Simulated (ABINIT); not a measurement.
# BN (P6_3/mmc): one start, several treatments of the self-energy

Aim: compare treatments of exchange, screening and correlation for the gap of BN (P6_3/mmc).

Method: PBE and many-body steps on it, plane waves, in ABINIT 10.8.3.

**Experimental background.**

- Gap 5.98 eV: direct gap suggested from cathodoluminescence and absorption; cathodoluminescence and optical absorption; bulk crystal (high-quality single crystal, earlier work) (quoted in “Near band gap photoluminescence properties of hexagonal boron nitride”, 2008, arxiv:0804.2760).

**1. The structure**

Symmetry: P6_3/mmc, No. 194, hexagonal system. The conventional cell has a = 2.504 Å, b = 2.504 Å, c = 6.661 Å, α = 90.00°, β = 90.00°, γ = 120.00°. Nearest to B lie 3 N at 1.45 Å. N has 3 B at 1.45 Å nearest. Farther neighbours and most contacts between anions are not listed.

The cell and positions come from the Crystallography Open Database and are kept as given unless a step says otherwise.

**2. Empty states on the mesh, 6×6×2 mesh, 123 bands**

This step: ABINIT 10.8.3; DFT, PBE, plane waves, norm-conserving pseudopotentials.

The sums over transitions need many empty states on a uniform mesh; this step solves for them.

File run.abi:

```
acell 3*1.0 Angstrom
rprim 
  2.503989999987 0.000000000003 0.000000000000
  -1.251994999996 2.168518950810 0.000000000000
  0.000000000000 0.000000000000 6.661200000000
ntypat 2
znucl 5 7
natom 4
typat 1 1 2 2
xred 
  0.333333333333 0.666666666667 0.250000000000
  0.666666666667 0.333333333333 0.750000000000
  0.333333333333 0.666666666667 0.750000000000
  0.666666666667 0.333333333333 0.250000000000
pp_dirpath "pseudos"
pseudos "B.upf, N.upf"
ecut 36
ngkpt 6 6 2
nshiftk 1
shiftk 0 0 0
kptopt 1
chksymbreak 0
irdden 1
istwfk *1
nband 123
prtvol 0
optdriver 6
gwr_task "HDIAGO"
paral_kgb 0
occopt 1
indata_prefix "in"
outdata_prefix "out"
tmpdata_prefix "tmp"
```

Started as:

```console
$ OMP_NUM_THREADS=1 mpirun -n 8 abinit run.abi > log
```

What it wrote:

```text
.Version 10.8.3 of ABINIT. v10.8.2 released Aug 2026.

 Symmetries : space group P6_3/m m c (#194); Bravais hP (primitive hexag.)
[... echo of the input left out ...]
== DATASET  1 ==================================================================
-   mpi_nproc: 8, omp_nthreads: 1 (-1 if OMP is not activated)

--- !DatasetInfo
iteration_state: {dtset: 1, }
dimensions: {natom: 4, nkpt: 14, mband: 123, nsppol: 1, nspinor: 1, nspden: 1, mpw: 2542, }
cutoff_energies: {ecut:  36.0, pawecutdg:  -1.0, }
[...]
Indirect band gap semiconductor
 Fundamental gap:     4.314 (eV)
   VBM:     2.782 (eV) at k: [ 3.3333E-01,  3.3333E-01,  5.0000E-01]
   CBM:     7.096 (eV) at k: [ 5.0000E-01,  0.0000E+00,  0.0000E+00]
 Direct gap:         4.670 (eV) at k: [ 3.3333E-01,  3.3333E-01,  5.0000E-01]

== END DATASET(S) ==============================================================
================================================================================

 -outvars: echo values of variables after computation  --------
           etotal      0.0000000000E+00
            nband         123
             nkpt          14
          spgroup         194
 [... the other variables as echoed above ...]

 Calculation completed.
```

Wall time 1.7 min (8 MPI ranks of Arm Neoverse N1, shared host); peak memory 3.2 GiB; 14 min of CPU time.

Numbers from this step:

* gap: 4.314 eV
* k of the valence top: 0.3333, 0.3333, 0.5
* k of the conduction bottom: 0.5, 0, 0
* least direct gap: 4.670 eV
* k points computed: 14
* lowest point of the top converged band, above the valence top: 107.8822 eV

On this mesh the gap is 4.314 eV.

The density comes from a self-consistent run that is not shown.

**3. Screening, 6×6×2 mesh, 115 bands, screening to 190.5 eV**

The RPA dielectric matrix is built and inverted for each q.

This step: RPA screening on PBE, plane waves, norm-conserving pseudopotentials.

run.abi, as its differences from that of step 2:

```diff
@@ -22,10 +22,11 @@
 chksymbreak 0
-irdden 1
 istwfk *1
-nband 123
-prtvol 0
-optdriver 6
-gwr_task "HDIAGO"
-paral_kgb 0
 occopt 1
+irdwfk 1
+optdriver 3
+nband 115
+ecuteps 7
+inclvkb 2
+awtr 1
+symchi 1
 indata_prefix "in"
```

What it wrote:

```text
.Version 10.8.3 of ABINIT. v10.8.2 released Aug 2026.

 Symmetries : space group P6_3/m m c (#194); Bravais hP (primitive hexag.)
[... echo of the input left out ...]
== DATASET  1 ==================================================================
-   mpi_nproc: 8, omp_nthreads: 1 (-1 if OMP is not activated)

--- !DatasetInfo
iteration_state: {dtset: 1, }
dimensions: {natom: 4, nkpt: 14, mband: 115, nsppol: 1, nspinor: 1, nspden: 1, mpw: 2542, }
cutoff_energies: {ecut:  36.0, pawecutdg:  -1.0, }
electrons: {nelect:   1.60000000E+01, charge:   0.00000000E+00, occopt:   1.00000000E+00, tsmear:   1.00000000E-02, }

 SCREENING: Calculation of the susceptibility and dielectric matrices

 Based on a program developped by R.W. Godby, V. Olevano, G. Onida, and L. Reining.
 Incorporated in ABINIT by V. Olevano, G.-M. Rignanese, and M. Torrent.
.Using double precision arithmetic ; gwpc =  8

[... cell and pseudopotentials left out ...]
--------------------------------------------------------------------------------

 ==== K-mesh for the wavefunctions ====
 Number of points in the irreducible wedge :    14
[... list of points left out ...]
 Together with 24 symmetry operations and time-reversal symmetry
 yields    72 points in the full Brillouin Zone.

 ==== Q-mesh for the screening function ====
 Number of points in the irreducible wedge :    14
[... list of points left out ...]
 Together with 24 symmetry operations and time-reversal symmetry
 yields    72 points in the full Brillouin Zone.

 setmesh: FFT mesh size selected  =    15x   15x   50
          total number of points  =        11250

 vcoul_init : cutoff-mode = AUXILIARY_FUNCTION
 q-points for optical limit:   1
     1)      0.000010    0.000020    0.000030

- screening: taking advantage of time-reversal symmetry
- Maximum band index for partially occupied states nbvw = 8
- Remaining bands to be divided among processors   nbcw = 107
- Number of bands treated by each node ~13

 Number of electrons calculated from density =   16.0000; Expected =   16.0000
 average of density, n =  0.065550
 r_s =    1.5386
 omega_plasma =   24.6969 [eV]

 calculating chi0 at frequencies [eV] :
  1    0.000000E+00    0.000000E+00
  2    0.000000E+00    2.469694E+01

--------------------------------------------------------------------------------
  q-point number  1        q = ( 0.000000, 0.000000, 0.000000) [r.l.u.]
--------------------------------------------------------------------------------
[... chi0 elements left out ...]
 For q-point:  0.000010 0.000020 0.000030
  dielectric constant =   4.2268
  dielectric constant without local fields =   4.5515

  Average fulfillment of the sum rule on Im[epsilon] for q-point    1 :     86.83  [%]
[... wings left out ...]
  q-point number  2        q = ( 0.166667, 0.000000, 0.000000) [r.l.u.]
--------------------------------------------------------------------------------
[... chi0 elements left out ...]
  Average fulfillment of the sum rule on Im[epsilon] for q-point    2 :     91.96  [%]

 [... 12 further q-points ...]
```

The job ended after 73 s (8 MPI ranks; peak memory 1.1 GiB; 9.7 min of CPU time).

This step gave:

| Quantity | Value |
| --- | --- |
| ε∞ with local fields, on this mesh, along the program's q direction | 4.227 |
| the same without local fields | 4.551 |
| plasma frequency | 24.70 eV |
| plane waves in the screening matrix | 213 |

Local fields lower ε∞ by 7 %. On a Γ-centred mesh this coarse the value itself is usually too large, while a short band sum pulls it down.

**4. G0W0, Godby-Needs plasmon pole**

The self-energy is evaluated for the states that the input lists, and the levels follow from it, in one-shot runs by the linearised quasiparticle equation.

This step: G0W0 on PBE, plane waves, norm-conserving pseudopotentials.

run.abi, as its differences from that of step 3:

```diff
@@ -25,8 +25,19 @@
 irdwfk 1
-optdriver 3
+optdriver 4
 nband 115
+gwcalctyp 0
+ecutsigx 36
+symsigma 1
+nkptgw 3
+kptgw 
+  0.3333333333 0.3333333333 0.5000000000
+  0.5000000000 0.0000000000 0.0000000000
+  0.0000000000 0.0000000000 0.0000000000
+bdgw 
+  7 10
+  7 10
+  7 10
 ecuteps 7
-inclvkb 2
-awtr 1
-symchi 1
+irdscr 1
+ppmodel 1
 indata_prefix "in"
```

What it wrote:

```text
.Version 10.8.3 of ABINIT. v10.8.2 released Aug 2026.

 Symmetries : space group P6_3/m m c (#194); Bravais hP (primitive hexag.)
[... echo of the input left out ...]
== DATASET  1 ==================================================================
-   mpi_nproc: 8, omp_nthreads: 1 (-1 if OMP is not activated)

--- !DatasetInfo
iteration_state: {dtset: 1, }
dimensions: {natom: 4, nkpt: 14, mband: 115, nsppol: 1, nspinor: 1, nspden: 1, mpw: 2542, }
cutoff_energies: {ecut:  36.0, pawecutdg:  -1.0, }
electrons: {nelect:   1.60000000E+01, charge:   0.00000000E+00, occopt:   1.00000000E+00, tsmear:   1.00000000E-02, }

 SIGMA: Calculation of the GW corrections

 Based on a program developped by R.W. Godby, V. Olevano, G. Onida, and L. Reining.
 Incorporated in ABINIT by V. Olevano, G.-M. Rignanese, and M. Torrent.
.Using double precision arithmetic ; gwpc =  8

[... cell and pseudopotentials left out ...]
--------------------------------------------------------------------------------

 ==== K-mesh for the wavefunctions ====
 Number of points in the irreducible wedge :    14
[... list of points left out ...]
 Together with 24 symmetry operations and time-reversal symmetry
 yields    72 points in the full Brillouin Zone.

 ==== Q-mesh for screening function ====
 Number of points in the irreducible wedge :    14
[... list of points left out ...]
 Together with 24 symmetry operations and time-reversal symmetry
 yields    72 points in the full Brillouin Zone.

 vcoul_init : cutoff-mode = AUXILIARY_FUNCTION
 q-points for optical limit:   1
     1)      0.000010    0.000020    0.000030
 setmesh: FFT mesh size selected  =    24x   24x   72
          total number of points  =        41472

 Number of electrons calculated from density =   16.0000; Expected =   16.0000
 average of density, n =  0.065550
 r_s =    1.5386
 omega_plasma =   24.6969 [eV]

 === KS Band Gaps ===
  >>>> For spin  1
   Minimum direct gap =   4.6696 [eV], located at k-point      :   0.3333  0.3333  0.5000
   Fundamental gap    =   4.3142 [eV], Top of valence bands at :   0.3333  0.3333  0.5000
                                       Bottom of conduction at :   0.5000  0.0000  0.0000
 SIGMA fundamental parameters:
 PLASMON POLE MODEL  1
 number of plane-waves for SigmaX                 2481
 number of plane-waves for SigmaC and W            213
 number of plane-waves for wavefunctions          2481
 number of bands                                   115
 number of independent spin polarizations            1
 number of spinorial components                      1
 number of k-points in IBZ                          14
 number of q-points in IBZ                          14
 number of symmetry operations                      24
 number of k-points in BZ                           72
 number of q-points in BZ                           72
 number of frequencies for dSigma/dE                 9
 frequency step for dSigma/dE [eV]                0.25
 number of omega for Sigma on real axis              0
 max omega for Sigma on real axis  [eV]           0.00
 zcut for avoiding poles [eV]                     0.10

 EPSILON^-1 parameters (SCR file):
 dimension of the eps^-1 matrix on file            213
 dimension of the eps^-1 matrix used               213
 number of plane-waves for wavefunctions          2481
 number of bands                                   115
 number of q-points in IBZ                          14
 number of frequencies                               2
 number of real frequencies                          1
 number of imag frequencies                          1

 matrix elements of self-energy operator (all in [eV])

 Perturbative Calculation

--- !SelfEnergy_ee
iteration_state: {dtset: 1, }
kpoint     : [   0.333,    0.333,    0.500, ]
spin       : 1
KS_gap     :    4.670
QP_gap     :    6.114
Delta_QP_KS:    1.444
data: !SigmaeeData |
     Band     E0 <VxcDFT>   SigX SigC(E0)      Z dSigC/dE  Sig(E)    E-E0       E
        7   2.782 -16.631 -20.009   2.541   0.801  -0.249 -17.301  -0.670   2.112
        8   2.782 -16.631 -20.009   2.541   0.801  -0.249 -17.301  -0.670   2.112
        9   7.451 -10.920  -5.614  -4.371   0.828  -0.208 -10.146   0.774   8.226
       10   7.451 -10.920  -5.614  -4.371   0.828  -0.208 -10.146   0.774   8.226

--- !SelfEnergy_ee
iteration_state: {dtset: 1, }
kpoint     : [   0.500,    0.000,    0.000, ]
spin       : 1
KS_gap     :    4.750
QP_gap     :    6.139
Delta_QP_KS:    1.389
data: !SigmaeeData |
     Band     E0 <VxcDFT>   SigX SigC(E0)      Z dSigC/dE  Sig(E)    E-E0       E
        7   1.355 -14.859 -18.688   2.660   0.801  -0.249 -15.795  -0.937   0.419
        8   2.345 -16.390 -19.991   2.678   0.799  -0.252 -17.127  -0.737   1.608
[...]
--- !SelfEnergy_ee
iteration_state: {dtset: 1, }
kpoint     : [   0.000,    0.000,    0.000, ]
spin       : 1
KS_gap     :    6.581
QP_gap     :    7.707
Delta_QP_KS:    1.126
data: !SigmaeeData |
     Band     E0 <VxcDFT>   SigX SigC(E0)      Z dSigC/dE  Sig(E)    E-E0       E
[...]
8   1.476 -18.428 -22.813   3.272   0.807  -0.238 -19.326  -0.898   0.578
        9   8.056  -8.606  -4.434  -3.903   0.849  -0.178  -8.378   0.228   8.284
       10  13.045 -13.670  -7.110  -4.986   0.801  -0.249 -12.409   1.261  14.306

== END DATASET(S) ==============================================================
================================================================================

 -outvars: echo values of variables after computation  --------
           etotal      0.0000000000E+00
            nband         115
             nkpt          14
          spgroup         194
 [... the other variables as echoed above ...]

 Calculation completed.
```

Elapsed: 19 s, on 8 MPI ranks; peak memory 1.2 GiB.

This step gave:

```
G0W0 gap on the points computed              : 5.635 eV
starting gap on the mesh                     : 4.314 eV
k of the valence top                         : 0.3333, 0.3333, 0.5
k of the conduction bottom                   : 0.5, 0, 0
Z at the valence top                         : 0.801
Z at the conduction bottom                   : 0.835
least direct G0W0 gap on the computed points : 6.114 eV
```

The gap on the mesh goes from 4.31 eV to 5.63 eV, a correction of +1.32 eV.

**5. G0W0, Hybertsen-Louie plasmon pole**

run.abi, as its differences from that of step 4:

```diff
@@ -41,3 +41,3 @@
 irdscr 1
-ppmodel 1
+ppmodel 2
 indata_prefix "in"
```

What it wrote:

```text
.Version 10.8.3 of ABINIT. v10.8.2 released Aug 2026.

 Symmetries : space group P6_3/m m c (#194); Bravais hP (primitive hexag.)
[... echo of the input left out ...]
== DATASET  1 ==================================================================
-   mpi_nproc: 8, omp_nthreads: 1 (-1 if OMP is not activated)

--- !DatasetInfo
iteration_state: {dtset: 1, }
dimensions: {natom: 4, nkpt: 14, mband: 115, nsppol: 1, nspinor: 1, nspden: 1, mpw: 2542, }
cutoff_energies: {ecut:  36.0, pawecutdg:  -1.0, }
electrons: {nelect:   1.60000000E+01, charge:   0.00000000E+00, occopt:   1.00000000E+00, tsmear:   1.00000000E-02, }

 SIGMA: Calculation of the GW corrections

 Based on a program developped by R.W. Godby, V. Olevano, G. Onida, and L. Reining.
 Incorporated in ABINIT by V. Olevano, G.-M. Rignanese, and M. Torrent.
.Using double precision arithmetic ; gwpc =  8

[... cell and pseudopotentials left out ...]
--------------------------------------------------------------------------------

 ==== K-mesh for the wavefunctions ====
 Number of points in the irreducible wedge :    14
[... list of points left out ...]
 Together with 24 symmetry operations and time-reversal symmetry
 yields    72 points in the full Brillouin Zone.

 ==== Q-mesh for screening function ====
 Number of points in the irreducible wedge :    14
[... list of points left out ...]
 Together with 24 symmetry operations and time-reversal symmetry
 yields    72 points in the full Brillouin Zone.

 vcoul_init : cutoff-mode = AUXILIARY_FUNCTION
 q-points for optical limit:   1
     1)      0.000010    0.000020    0.000030
 setmesh: FFT mesh size selected  =    24x   24x   72
          total number of points  =        41472

 Number of electrons calculated from density =   16.0000; Expected =   16.0000
[...]
number of plane-waves for wavefunctions          2481
 number of bands                                   115
 number of q-points in IBZ                          14
 number of frequencies                               2
 number of real frequencies                          1
 number of imag frequencies                          1

 matrix elements of self-energy operator (all in [eV])

 Perturbative Calculation

--- !SelfEnergy_ee
iteration_state: {dtset: 1, }
kpoint     : [   0.333,    0.333,    0.500, ]
spin       : 1
KS_gap     :    4.670
QP_gap     :    6.374
Delta_QP_KS:    1.705
data: !SigmaeeData |
     Band     E0 <VxcDFT>   SigX SigC(E0)      Z dSigC/dE  Sig(E)    E-E0       E
        7   2.782 -16.631 -20.009   2.102   0.837  -0.195 -17.698  -1.068   1.714
        8   2.782 -16.631 -20.009   2.102   0.837  -0.195 -17.698  -1.068   1.714
        9   7.451 -10.920  -5.614  -4.563   0.857  -0.166 -10.283   0.637   8.088
[...]
--- !SelfEnergy_ee
iteration_state: {dtset: 1, }
kpoint     : [   0.500,    0.000,    0.000, ]
spin       : 1
KS_gap     :    4.750
QP_gap     :    6.390
Delta_QP_KS:    1.639
data: !SigmaeeData |
     Band     E0 <VxcDFT>   SigX SigC(E0)      Z dSigC/dE  Sig(E)    E-E0       E
[...]
--- !SelfEnergy_ee
iteration_state: {dtset: 1, }
kpoint     : [   0.000,    0.000,    0.000, ]
spin       : 1
KS_gap     :    6.581
QP_gap     :    7.830
Delta_QP_KS:    1.249
data: !SigmaeeData |
     Band     E0 <VxcDFT>   SigX SigC(E0)      Z dSigC/dE  Sig(E)    E-E0       E
[...]
9   8.056  -8.606  -4.434  -4.148   0.874  -0.144  -8.585   0.021   8.078
       10  13.045 -13.670  -7.110  -5.070   0.841  -0.189 -12.416   1.254  14.299

== END DATASET(S) ==============================================================
================================================================================

 -outvars: echo values of variables after computation  --------
           etotal      0.0000000000E+00
            nband         115
             nkpt          14
          spgroup         194
 [... the other variables as echoed above ...]

 Calculation completed.
```

Run time: 19 s. Hardware: 8 MPI ranks; peak memory 1.1 GiB.

Numbers from this step:

```yaml
g0w0_gap_on_the_points_computed: 5.877 eV
starting_gap_on_the_mesh: 4.314 eV
k_of_the_valence_top: 0.3333, 0.3333, 0.5
k_of_the_conduction_bottom: 0.5, 0, 0
z_at_the_valence_top: 0.837
z_at_the_conduction_bottom: 0.863
least_direct_g0w0_gap_on_the_computed_points: 6.374 eV
```

Against G0W0 in ABINIT (6×6×2 mesh, 115 bands, screening to 190.5 eV, Godby-Needs plasmon pole), the gap moves by +0.242 eV.

**6. G0W0, von der Linden-Horsch plasmon pole**

run.abi, as its differences from that of step 5:

```diff
@@ -41,3 +41,3 @@
 irdscr 1
-ppmodel 2
+ppmodel 3
 indata_prefix "in"
```

What it wrote:

```text
.Version 10.8.3 of ABINIT. v10.8.2 released Aug 2026.

 Symmetries : space group P6_3/m m c (#194); Bravais hP (primitive hexag.)
[... echo of the input left out ...]
== DATASET  1 ==================================================================
-   mpi_nproc: 8, omp_nthreads: 1 (-1 if OMP is not activated)

--- !DatasetInfo
iteration_state: {dtset: 1, }
dimensions: {natom: 4, nkpt: 14, mband: 115, nsppol: 1, nspinor: 1, nspden: 1, mpw: 2542, }
cutoff_energies: {ecut:  36.0, pawecutdg:  -1.0, }
[...]
Band     E0 <VxcDFT>   SigX SigC(E0)      Z dSigC/dE  Sig(E)    E-E0       E
[...]
9   8.056  -8.606  -4.434  -4.282   0.889  -0.124  -8.704  -0.098   7.959
       10  13.045 -13.670  -7.110  -5.136   0.856  -0.169 -12.451   1.219  14.264

== END DATASET(S) ==============================================================
================================================================================

 -outvars: echo values of variables after computation  --------
           etotal      0.0000000000E+00
            nband         115
             nkpt          14
          spgroup         194
 [... the other variables as echoed above ...]

 Calculation completed.
```

Run time: 10 s. Hardware: 8 MPI ranks; peak memory 1.1 GiB; 81 s of CPU time.

This step gave:

```
G0W0 gap on the points computed              : 5.624 eV
starting gap on the mesh                     : 4.314 eV
k of the valence top                         : 0.3333, 0.3333, 0.5
k of the conduction bottom                   : 0.5, 0, 0
least direct G0W0 gap on the computed points : 6.116 eV
```

Against G0W0 in ABINIT (6×6×2 mesh, 115 bands, screening to 190.5 eV, Godby-Needs plasmon pole), the gap moves by −0.011 eV.

[end of part 1 of 2]

[Paths, hosts, dates, memory and timing lines, banners, echoed tables and standing remarks are left out of the program output.]

[Logs are printed without paths, hosts, clocks, repeated set-up lines and the standing remarks that a program may print on its own settings, such as how far it seeks lower states.]

[Runs of the session that timed out or met a known fault of the program may be left out.]

[Hosts, paths, dates, database ids (printed as entryN), source tags and the programs' standing remarks are cut or masked in the printed files.]

[G0W0 gaps are taken among the corrected bands and points alone; a level outside them can change the order at an edge.]

[Where the unnamed code stands beside ABINIT at settings called matched, ABINIT's density can come from a denser mesh and the files from another edition; pairs whose starting gaps differed by over 0.03 eV were left out, so agreement reads better than it is.]
